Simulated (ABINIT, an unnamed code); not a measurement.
# NaHO (P4/nmm): G0W0 on several meshes in ABINIT, part 2 of 2

Wanted: mesh dependence and cost of G0W0 for NaHO (P4/nmm).

ABINIT 10.8.3; LDA and many-body steps on it, plane waves. Known limits of the many-body steps: not at the basis limit; coarse k mesh.

So far. Step 4 (2×2×4): The gap on the mesh goes from 3.19 eV to 6.17 eV, a correction of +2.98 eV. Step 5 (Empty states on the mesh, 2×2×2 mesh, 61 bands): On this mesh the gap is 3.194 eV.

## (7) 2×2×2

This step: G0W0 on LDA, plane waves, norm-conserving pseudopotentials.

run.abi

```
acell 3*1.0 Angstrom
rprim 
  4.410346716200 0.000000000000 0.000000000000
  0.000000000000 4.410346716200 0.000000000000
  0.000000000000 0.000000000000 3.215392708200
ntypat 3
znucl 11 1 8
natom 6
typat 1 1 2 2 3 3
xred 
  0.000000000000 0.000000000000 0.000000000000
  0.500000000000 0.500000000000 0.000000000000
  0.000000000000 0.500000000000 0.535675870000
  0.500000000000 0.000000000000 0.464324130000
  0.000000000000 0.500000000000 0.235235840000
  0.500000000000 0.000000000000 0.764764160000
pp_dirpath "pseudos"
pseudos "Na.upf, H.upf, O.upf"
ecut 38
ngkpt 2 2 2
nshiftk 1
shiftk 0 0 0
kptopt 1
chksymbreak 0
istwfk *1
occopt 1
irdwfk 1
optdriver 4
nband 57
gwcalctyp 0
ecutsigx 38
symsigma 1
nkptgw 2
kptgw 
  0.5000000000 0.5000000000 0.0000000000
  0.0000000000 0.0000000000 0.0000000000
bdgw 
  15 18
  15 18
ecuteps 4.2
irdscr 1
ppmodel 1
indata_prefix "in"
outdata_prefix "out"
tmpdata_prefix "tmp"
```

Launch:

```sh
$ OMP_NUM_THREADS=1 mpirun -n 4 abinit run.abi > log
```

Numbers of over 12 decimals in the logs are rounded to 6 here.

Log:

```text
.Version 10.8.3 of ABINIT. v10.8.2 released Aug 2026.

 Symmetries : space group P4/n m m (#129); Bravais tP (primitive tetrag.)
[... echo of the input left out ...]
== DATASET  1 ==================================================================
-   mpi_nproc: 4, omp_nthreads: 1 (-1 if OMP is not activated)

--- !DatasetInfo
iteration_state: {dtset: 1, }
dimensions: {natom: 6, nkpt: 6, mband: 57, nsppol: 1, nspinor: 1, nspden: 1, mpw: 4789, }
cutoff_energies: {ecut:  38.0, pawecutdg:  -1.0, }
electrons: {nelect:   3.20000000E+01, charge:   0.00000000E+00, occopt:   1.00000000E+00, tsmear:   1.00000000E-02, }

 SIGMA: Calculation of the GW corrections

 Based on a program developped by R.W. Godby, V. Olevano, G. Onida, and L. Reining.
 Incorporated in ABINIT by V. Olevano, G.-M. Rignanese, and M. Torrent.
.Using double precision arithmetic ; gwpc =  8

[... cell and pseudopotentials left out ...]
--------------------------------------------------------------------------------

 ==== K-mesh for the wavefunctions ====
 Number of points in the irreducible wedge :     6
[... list of points left out ...]
 Together with 16 symmetry operations and time-reversal symmetry
 yields     8 points in the full Brillouin Zone.

 ==== Q-mesh for screening function ====
 Number of points in the irreducible wedge :     6
[... list of points left out ...]
 Together with 16 symmetry operations and time-reversal symmetry
 yields     8 points in the full Brillouin Zone.

 vcoul_init : cutoff-mode = AUXILIARY_FUNCTION
 q-points for optical limit:   1
     1)      0.000010    0.000020    0.000030
 setmesh: FFT mesh size selected  =    48x   48x   36
          total number of points  =        82944

 Number of electrons calculated from density =   32.0000; Expected =   32.0000
[...]
number of omega for Sigma on real axis              0
 max omega for Sigma on real axis  [eV]           0.00
 zcut for avoiding poles [eV]                     0.10

 EPSILON^-1 parameters (SCR file):
 dimension of the eps^-1 matrix on file            161
 dimension of the eps^-1 matrix used               161
 number of plane-waves for wavefunctions          4789
 number of bands                                    57
 number of q-points in IBZ                           6
 number of frequencies                               2
 number of real frequencies                          1
 number of imag frequencies                          1

 matrix elements of self-energy operator (all in [eV])

 Perturbative Calculation

--- !SelfEnergy_ee
iteration_state: {dtset: 1, }
kpoint     : [   0.500,    0.500,    0.000, ]
spin       : 1
KS_gap     :    6.001
QP_gap     :    9.035
Delta_QP_KS:    3.034
data: !SigmaeeData |
     Band     E0 <VxcDFT>   SigX SigC(E0)      Z dSigC/dE  Sig(E)    E-E0       E
       15  -0.607 -18.985 -24.537   4.354   0.795  -0.258 -19.938  -0.953  -1.560
       16  -0.607 -18.985 -24.537   4.354   0.795  -0.258 -19.938  -0.953  -1.560
       17   5.394 -10.478  -5.101  -2.955   0.859  -0.164  -8.397   2.081   7.475
[...]
--- !SelfEnergy_ee
iteration_state: {dtset: 1, }
kpoint     : [   0.000,    0.000,    0.000, ]
spin       : 1
KS_gap     :    3.241
QP_gap     :    5.998
Delta_QP_KS:    2.757
data: !SigmaeeData |
     Band     E0 <VxcDFT>   SigX SigC(E0)      Z dSigC/dE  Sig(E)    E-E0       E
[...]
17   2.587 -10.057  -5.320  -2.682   0.866  -0.155  -8.277   1.779   4.366
       18   6.670 -10.399  -4.692  -3.070   0.856  -0.168  -8.142   2.258   8.927

== END DATASET(S) ==============================================================
================================================================================

 -outvars: echo values of variables after computation  --------
           etotal      0.0000000000E+00
            nband          57
             nkpt           6
          spgroup         129
 [... the other variables as echoed above ...]

 Calculation completed.
```

This step gave:

| Item | Value |
| --- | --- |
| G0W0 gap on the points computed | 5.926 eV |
| starting gap on the mesh | 3.194 eV |
| k of the valence top | 0.5, 0.5, 0 |
| k of the conduction bottom | 0, 0, 0 |
| Z at the valence top | 0.795 |
| Z at the conduction bottom | 0.866 |
| least direct G0W0 gap on the computed points | 5.998 eV |

Against G0W0 in ABINIT (2×2×4 mesh, 57 bands, screening to 114.3 eV, Godby-Needs plasmon pole), the gap moves by −0.245 eV.

## (8) Empty states on the mesh, 4×4×4 mesh, 61 bands

This step: DFT, LDA, plane waves, norm-conserving pseudopotentials.

run.abi, as its differences from that of step 7:

```diff
@@ -19,3 +19,3 @@
 ecut 38
-ngkpt 2 2 2
+ngkpt 4 4 4
 nshiftk 1
@@ -24,20 +24,10 @@
 chksymbreak 0
+iscf -2
+irdden 1
 istwfk *1
-occopt 1
-irdwfk 1
-optdriver 4
-nband 57
-gwcalctyp 0
-ecutsigx 38
-symsigma 1
-nkptgw 2
-kptgw 
-  0.5000000000 0.5000000000 0.0000000000
-  0.0000000000 0.0000000000 0.0000000000
-bdgw 
-  15 18
-  15 18
-ecuteps 4.2
-irdscr 1
-ppmodel 1
+nband 61
+nbdbuf 4
+tolwfr 1e-09
+nstep 60
+prtvol 0
 indata_prefix "in"
```

Log:

```text
.Version 10.8.3 of ABINIT. v10.8.2 released Aug 2026.

 Symmetries : space group P4/n m m (#129); Bravais tP (primitive tetrag.)
[... echo of the input left out ...]
== DATASET  1 ==================================================================
-   mpi_nproc: 4, omp_nthreads: 1 (-1 if OMP is not activated)

--- !DatasetInfo
iteration_state: {dtset: 1, }
dimensions: {natom: 6, nkpt: 18, mband: 61, nsppol: 1, nspinor: 1, nspden: 1, mpw: 4789, }
cutoff_energies: {ecut:  38.0, pawecutdg:  -1.0, }
[...]
0.96706    0.99305    1.10211    1.16696    1.16696    1.17562    1.22443    1.26807
   1.31114    1.31114    1.36127    1.36127    1.36583    1.43140    1.44226    1.47263
   1.52651    1.52651    1.54058    1.60434    1.64834
 prteigrs : prtvol=0 or 1, do not print more k-points.

== END DATASET(S) ==============================================================
================================================================================

 -outvars: echo values of variables after computation  --------
            nband          61
             nkpt          18
          spgroup         129
 [... the other variables as echoed above ...]

 Calculation completed.
```

This step gave:

| Property | Result |
| --- | --- |
| gap | 3.194 eV |
| k of the valence top | 0.5, 0.5, 0 |
| k of the conduction bottom | 0, 0, 0 |
| least direct gap | 3.241 eV |
| k points computed | 18 |
| lowest point of the top converged band, above the valence top | 40.05 eV |

On this mesh the gap is 3.194 eV.

## (9) Screening, 4×4×4 mesh, 57 bands, screening to 114.3 eV

This step: RPA screening on LDA, plane waves, norm-conserving pseudopotentials.

run.abi, as its differences from that of step 8:

```diff
@@ -24,10 +24,11 @@
 chksymbreak 0
-iscf -2
-irdden 1
 istwfk *1
-nband 61
-nbdbuf 4
-tolwfr 1e-09
-nstep 60
-prtvol 0
+occopt 1
+irdwfk 1
+optdriver 3
+nband 57
+ecuteps 4.2
+inclvkb 2
+awtr 1
+symchi 1
 indata_prefix "in"
```

Log:

```text
.Version 10.8.3 of ABINIT. v10.8.2 released Aug 2026.

 Symmetries : space group P4/n m m (#129); Bravais tP (primitive tetrag.)
[... echo of the input left out ...]
== DATASET  1 ==================================================================
-   mpi_nproc: 4, omp_nthreads: 1 (-1 if OMP is not activated)

--- !DatasetInfo
iteration_state: {dtset: 1, }
dimensions: {natom: 6, nkpt: 18, mband: 57, nsppol: 1, nspinor: 1, nspden: 1, mpw: 4789, }
cutoff_energies: {ecut:  38.0, pawecutdg:  -1.0, }
[...]
--------------------------------------------------------------------------------
[... chi0 elements left out ...]
 For q-point:  0.000010 0.000020 0.000030
  dielectric constant =   2.3071
  dielectric constant without local fields =   2.5223

  Average fulfillment of the sum rule on Im[epsilon] for q-point    1 :     30.89  [%]
[... wings left out ...]
  q-point number  2        q = ( 0.250000, 0.000000, 0.000000) [r.l.u.]
--------------------------------------------------------------------------------
[... chi0 elements left out ...]
  Average fulfillment of the sum rule on Im[epsilon] for q-point    2 :     43.06  [%]

 [... 16 further q-points ...]
```

Numbers from this step:

```yaml
eps_infinity_with_local_fields_on_this_mesh_along_the_program_s_q_direction: 2.307
the_same_without_local_fields: 2.522
plasma_frequency: 26.56 eV
plane_waves_in_the_screening_matrix: 161
```

## (10) 4×4×4

This step: G0W0 on LDA, plane waves, norm-conserving pseudopotentials.

run.abi, as its differences from that of step 9:

```diff
@@ -27,8 +27,17 @@
 irdwfk 1
-optdriver 3
+optdriver 4
 nband 57
+gwcalctyp 0
+ecutsigx 38
+symsigma 1
+nkptgw 2
+kptgw 
+  0.5000000000 0.5000000000 0.0000000000
+  0.0000000000 0.0000000000 0.0000000000
+bdgw 
+  15 18
+  15 18
 ecuteps 4.2
-inclvkb 2
-awtr 1
-symchi 1
+irdscr 1
+ppmodel 1
 indata_prefix "in"
```

Log:

```text
.Version 10.8.3 of ABINIT. v10.8.2 released Aug 2026.

 Symmetries : space group P4/n m m (#129); Bravais tP (primitive tetrag.)
[... echo of the input left out ...]
== DATASET  1 ==================================================================
-   mpi_nproc: 4, omp_nthreads: 1 (-1 if OMP is not activated)

--- !DatasetInfo
iteration_state: {dtset: 1, }
dimensions: {natom: 6, nkpt: 18, mband: 57, nsppol: 1, nspinor: 1, nspden: 1, mpw: 4789, }
cutoff_energies: {ecut:  38.0, pawecutdg:  -1.0, }
[...]
Band     E0 <VxcDFT>   SigX SigC(E0)      Z dSigC/dE  Sig(E)    E-E0       E
[...]
17   2.587 -10.087  -5.623  -2.549   0.869  -0.151  -8.423   1.663   4.250
       18   6.670 -10.457  -4.982  -2.988   0.859  -0.164  -8.320   2.137   8.806

== END DATASET(S) ==============================================================
================================================================================

 -outvars: echo values of variables after computation  --------
           etotal      0.0000000000E+00
            nband          57
             nkpt          18
          spgroup         129
 [... the other variables as echoed above ...]

 Calculation completed.
```

Numbers from this step:

```
G0W0 gap on the points computed              : 6.145 eV
starting gap on the mesh                     : 3.194 eV
k of the valence top                         : 0.5, 0.5, 0
k of the conduction bottom                   : 0, 0, 0
least direct G0W0 gap on the computed points : 6.190 eV
```

Against G0W0 in ABINIT (2×2×4 mesh, 57 bands, screening to 114.3 eV, Godby-Needs plasmon pole), the gap moves by −0.026 eV.

## (11) The runs together

| run | mesh | bands | screening cutoff (eV) | DFT gap (eV) | gap on the mesh (eV) | direct (eV) | ε∞ used |
| --- | --- | --- | --- | --- | --- | --- | --- |
| 2×2×4 | 2×2×4 | 57 | 114.3 | 3.194 | 6.171 | 6.243 | 2.34 |
| 2×2×2 | 2×2×2 | 57 | 114.3 | 3.194 | 5.926 | 5.998 | 2.64 |
| 4×4×4 | 4×4×4 | 57 | 114.3 | 3.194 | 6.145 | 6.190 | 2.31 |

## (12) What came out

```json
{
 "2×2×4": "6.171 eV",
 "2×2×2": "5.926 eV",
 "4×4×4": "6.145 eV",
 "known limits": "not at the basis limit; coarse k mesh"
}
```

In words: 2×2×2: −0.245 eV against 2×2×4. 4×4×4: −0.026 eV against 2×2×4. Bands and cutoff are finite, so the gap is not at the basis limit. The miss can reach some tenths of an eV and take either sign; the mesh is an error of its own. In the G0W0 runs levels were corrected at 2 k points alone, so a gap called «on the mesh» is the least over those, and an edge elsewhere would be missed. The 2×2×4 mesh is coarse for this cell, which bears on the long-range parts of exchange and screening.

[Paths, hosts, dates, memory and timing lines, banners, echoed tables and standing remarks are left out of the program output.]

[Logs are printed without paths, hosts, clocks, repeated set-up lines and the standing remarks that a program may print on its own settings, such as how far it seeks lower states.]

[Runs of the session that timed out or met a known fault of the program may be left out.]

[Hosts, paths, dates, database ids (printed as entryN), source tags and the programs' standing remarks are cut or masked in the printed files.]

[G0W0 gaps are taken among the corrected bands and points alone; a level outside them can change the order at an edge.]

[Where the unnamed code stands beside ABINIT at settings called matched, ABINIT's density can come from a denser mesh and the files from another edition; pairs whose starting gaps differed by over 0.03 eV were left out, so agreement reads better than it is.]
